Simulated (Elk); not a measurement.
# Does BaFeO3 carry moments in Elk?, part 3 of 3

Wanted: the moments of BaFeO3 and the energy gained by spin polarisation.

Elk 11.2.3 (patched build); PBE with U = 5.40 eV, J = 0.90 eV on Fe d; all-electron APW+lo, Dirac cores, scalar-relativistic bands.

So far. Step 3 (Run 2 (no spin polarisation)): It lies 2925 meV a seeded atom over the first start. Step 4 (Another try): Taking so much of each cycle's output makes the cycles overshoot; a small step or a mixer with history is the cure.

The database entry behind the starting cell differs from later determinations by our own check (an axis about 1.3 % long against later determinations), so it need not match the best structure at ambient conditions.

### 6. Orbital moments

Level of this step: PBE with U = 5.40 eV, J = 0.90 eV on Fe d; all-electron APW+lo, Dirac cores, scalar-relativistic bands with second-variational spin-orbit coupling (Elk).

Orbital moments arise only with spin–orbit coupling, and measured moments hold them.

The run goes on from the saved lowest state, with the moments along the z axis of the cell.

Input file elk.in:

```
tasks
  1
  15

xctype
  20

reducebf
  0.6

epsengy
  1e-05

maxscl
  100

rgkmax
  7.0

nempty
  12

swidth
  0.003

lmaxi
  3

spinpol
  .true.

spinorb
  .true.

cmagz
  .true.

sppath
  './'

avec
  7.59669902100 0.00000000000 0.00000000000
  0.00000000000 7.59669902100 0.00000000000
  0.00000000000 0.00000000000 7.59669902100

atoms
  3
  'Ba.in'
  1
  0.0000000000 0.0000000000 0.0000000000   0.000000 0.000000 0.000000
  'Fe.in'
  1
  0.5000000000 0.5000000000 0.5000000000   0.000000 0.000000 -0.000300
  'O.in'
  3
  0.5000000000 0.5000000000 0.0000000000   0.000000 0.000000 0.000000
  0.0000000000 0.5000000000 0.5000000000   0.000000 0.000000 0.000000
  0.5000000000 0.0000000000 0.5000000000   0.000000 0.000000 0.000000

ngridk
  6 6 6

dft+u
  1 1
  2 2 0.198446 0.033074
```

Launch:

```bash
> OMP_NUM_THREADS=4 elk
```

Numbers of over 12 decimals in the logs are rounded to 6 here.

The program printed:

```text
Warning(gndstate): forces or DFT+U at lmaxo under 8 : 6
  [figures from our tests cut]: type lmaxo 8 and lmaxapw 10
Warning(chksvso): spin-orbit splittings by the second variation are low [figures from our tests cut]: local-orbitals by j (lorbdm 7 and 8, zora) mend levels alone

--- INFO.OUT ---
┌─────────────────────────┐
│ Elk code version 11.2.3 │
└─────────────────────────┘

All units are atomic (Hartree, Bohr, etc.)

┌──────────────────────────────────────────┐
│ Ground-state run resuming from STATE.OUT │
└──────────────────────────────────────────┘

Lattice vectors :
   7.596699021       0.000000000       0.000000000
   0.000000000       7.596699021       0.000000000
   0.000000000       0.000000000       7.596699021

Species : 1 (Ba)
 parameters loaded from : Ba.in
 name : barium
 nuclear charge    :   -56.00000000
 electronic charge :    56.00000000
 atomic mass :    250331.8071
 muffin-tin radius :    2.800000000
 number of radial points in muffin-tin :   1393
 inner part over the whole radius :   0.9950032293E-02
 number on inner part of muffin-tin    :    996
 approximate nuclear radius :   0.9171481901E-04
 number of mesh points to nuclear radius :    504
 atomic positions (lattice), magnetic fields (Cartesian) :
  1 :   0.00000000  0.00000000  0.00000000    0.00000000  0.00000000  0.00000000

Species : 2 (Fe)
 parameters loaded from : Fe.in
 name : iron
 nuclear charge    :   -26.00000000
 electronic charge :    26.00000000
 atomic mass :    101799.2075
 muffin-tin radius :    2.141914006
 number of radial points in muffin-tin :    993
 inner part over the whole radius :   0.9919286542E-02
 number on inner part of muffin-tin    :    698
 approximate nuclear radius :   0.7160107270E-04
 number of mesh points to nuclear radius :    334
 atomic positions (lattice), magnetic fields (Cartesian) :
  1 :   0.50000000  0.50000000  0.50000000    0.00000000  0.00000000  0.00000000

Species : 3 (O)
 parameters loaded from : O.in
 name : oxygen
 nuclear charge    :   -8.000000000
 electronic charge :    8.000000000
 atomic mass :    29165.12205
 muffin-tin radius :    1.606435505
 number of radial points in muffin-tin :    593
 inner part over the whole radius :   0.9821042156E-02
 number on inner part of muffin-tin    :    406
 approximate nuclear radius :   0.5115538663E-04
 number of mesh points to nuclear radius :    174
 atomic positions (lattice), magnetic fields (Cartesian) :
  1 :   0.50000000  0.50000000  0.00000000    0.00000000  0.00000000  0.00000000
  2 :   0.00000000  0.50000000  0.50000000    0.00000000  0.00000000  0.00000000
  3 :   0.50000000  0.00000000  0.50000000    0.00000000  0.00000000  0.00000000

Total number of atoms per unit cell :    5
Total muffin-tin volume :    185.2095994
 ratio of muffin-tin to unit cell volume :   0.4224630518

Spin treatment :
 spin-polarised
 spin-orbit coupling
 global magnetic field (Cartesian) :    0.000000000       0.000000000       0.000000000
 collinear magnetisation in z-direction

Number of Bravais lattice symmetries :   48
Number of crystal symmetries         :    8
Crystal has inversion symmetry
Real symmetric eigensolver will be used

k-point grid :      6     6     6
k-point offset :    0.000000000       0.000000000       0.000000000
k-point set is reduced with full crystal symmetry group
Total number of k-points :       44

Muffin-tin radius times maximum |G+k| :    7.000000000
 using average radius
Maximum |G+k| for APW functions       :    3.585617181
Maximum (1/2)|G+k|²                   :    6.428325284
Maximum |G| for potential and density :    12.00000000
Constant for pseudocharge density :    8
 order of it for each species :   15  15  15
 order of it for pair densities of each species (exact exchange by exxq0 0: 15) :   15  12   5
Radial integration step length :    1

G-vector grid sizes :     30    30    30
Number of G-vectors :    12893

Maximum angular momentum used for
 APW functions            :    8
 outer part of muffin-tin :    6
 inner part of muffin-tin :    3

Number of empty states         :     60
Total number of valence states :    176
Total number of core states    :     52

Third-order local-orbitals added for an l without core states : T
Total number of local-orbitals :     65

Exchange-correlation functional :     20     0     0
 Perdew-Burke-Ernzerhof, Phys. Rev. Lett. 77, 3865 (1996)
 gradient requirement :    1
 generalised gradient approximation (GGA)

DFT+U calculation
 fully localised limit (FLL)
 see Phys. Rev. B 52, R5467 (1995)
 species : 2 (Fe), l = 2, U =   0.19844600, J =   0.03307400

Smearing type :    3
 Fermi-Dirac
Smearing width :   0.3000000000E-02
Effective electronic temperature (K) :    947.3250744

Mixing type :    3
 Broyden mixing, J. Phys. A: Math. Gen. 17, L317 (1984)

Potential read in from STATE.OUT

┌──────────────────────────────┐
│ Self-consistent loop started │
└──────────────────────────────┘

[... earlier loops left out ...]

┌──────────────────┐
│ Loop number : 17 │
└──────────────────┘

Energies :
 Fermi                       :     0.235934
 sum of occupied eigenvalues :     -5854.0468724204
 electron kinetic            :      10203.350036076
 core electron kinetic       :      9748.0273360623
 Coulomb                     :     -19561.724914360
 Coulomb potential           :     -15692.712435086
 nuclear-nuclear             :     -1027.0915150280
 electron-nuclear            :     -21397.037078995
 Hartree                     :      2862.4036796630
 Madelung                    :     -11715.368696817
 xc potential                :     -364.35763000324
 xc effective B-field        :    -0.326844
 external B-field            :      0.000000
 exchange                    :     -274.88512536480
 correlation                 :     -5.072294
 DFT+U                       :     0.371526
 electron entropic           :    -0.17163031904029E-02
 total energy                :     -9637.9624882973
 (external B-field energy excluded from total)

Density of states at Fermi energy :    57.46215362
 (states/Hartree/unit cell)

Estimated indirect band gap :   0.2310440634E-02
 from k-point 15 to k-point 8
Estimated direct band gap   :   0.8168421248E-02
 at k-point 44

Charges :
 core                        :    52.00000000
 valence                     :    54.00000000
 interstitial                :    6.836416805
 muffin-tins (core leakage)
  species : 1 (Ba)
   atom 1                    :    53.76832377     (  0.5078936759E-05)
  species : 2 (Fe)
   atom 1                    :    24.05480773     ( -0.2192830806E-06)
  species : 3 (O)
   atom 1                    :    7.113437078     ( -0.1693331586E-06)
   atom 2                    :    7.113507309     ( -0.1693347933E-06)
   atom 3                    :    7.113507309     ( -0.1693347933E-06)
 total in muffin-tins        :    99.16358319
 total calculated charge     :    105.9996238
 total charge                :    106.0000000
 error                       :   0.3761610488E-03

Moments :
 interstitial                :   0.1185755885
 muffin-tins
  species : 1 (Ba)
   atom 1                    :   0.6917092133E-02
  species : 2 (Fe)
   atom 1                    :    3.901034945
  species : 3 (O)
   atom 1                    :   0.6417471273E-01
   atom 2                    :   0.6497654271E-01
   atom 3                    :   0.6497654271E-01
 total in muffin-tins        :    4.102079835
 total moment                :    4.220655424

┌──────────────────────────────┐
│ Self-consistent loop stopped │
└──────────────────────────────┘

Warning : forces or DFT+U at lmaxo under 8 : 6

Wrote STATE.OUT
```

It took 5.8 min on 4 threads of Arm Neoverse V2, shared host; peak memory 0.53 GiB; 22 min of CPU time.

Spin moment in the muffin-tin sphere by atom:

| atom | spin moment in the muffin-tin sphere (μB) |
| --- | --- |
| Ba1 | 0.01 |
| Fe2 | 3.90 |
| O3 | 0.06 |
| O4 | 0.06 |
| O5 | 0.06 |

Numbers from this step:

| Property | Result |
| --- | --- |
| density of states at the Fermi level | 2.112 states/eV/cell |
| moment between the spheres | 0.1186 μB |
| magnetization | 4.221 μB |
| final state | ferromagnetic |

Orbital moment <L> in the sphere by atom:

| atom | x (μB) | y (μB) | z (μB) | size |
| --- | --- | --- | --- | --- |
| Ba1 | 0.0000 | 0.0000 | 0.0002 | 0.0002 |
| Fe2 | 0.0000 | 0.0000 | 0.0174 | 0.0174 |
| O3 | 0.0000 | 0.0000 | -0.0023 | 0.0023 |
| O4 | 0.0000 | 0.0000 | 0.0011 | 0.0011 |
| O5 | 0.0000 | 0.0000 | 0.0011 | 0.0011 |

### 7. What came out

```yaml
lower_run: with moments
largest_site_moment: 3.90 μB
run_without_spin_seeds_over_the_lowest: 2925 meV a seeded atom
with_spin_orbit_coupling_largest_spin_moment_and_its_orbital_moment: 3.90 and 0.0174 μB
```

The crystal holds moments, up to 3.90 μB, and gains 2925 meV a seeded atom by them. Under a U a spinless open shell is left with part-filled orbitals, which the U penalises, so its energy is no clean measure of what the moments gain. The orbital moment is almost quenched. No antiferromagnetic order was tried, so the session says nothing on how the moments order. The net moment is no whole number, as in a metal, where a U can create or inflate moments that the crystal lacks. With a GGA and lmaxo under 10 this build's totals carry angular errors that reach some ten meV an atom in oxides, so smaller differences are in doubt.

[Logs and program files are shortened in this print: banners, set-up blocks, solver, clock and traceback lines can be left out without a mark of their own.]

[Logs are printed without paths, hosts, clocks, repeated set-up lines and the standing remarks that a program may print on its own settings, such as how far it seeks lower states.]

[Hosts, paths, dates, database ids (printed as entryN), source tags and the programs' standing remarks are cut or masked in the printed files.]

[Where a cell is said to come from a database of computed structures, the database is the Materials Project.]
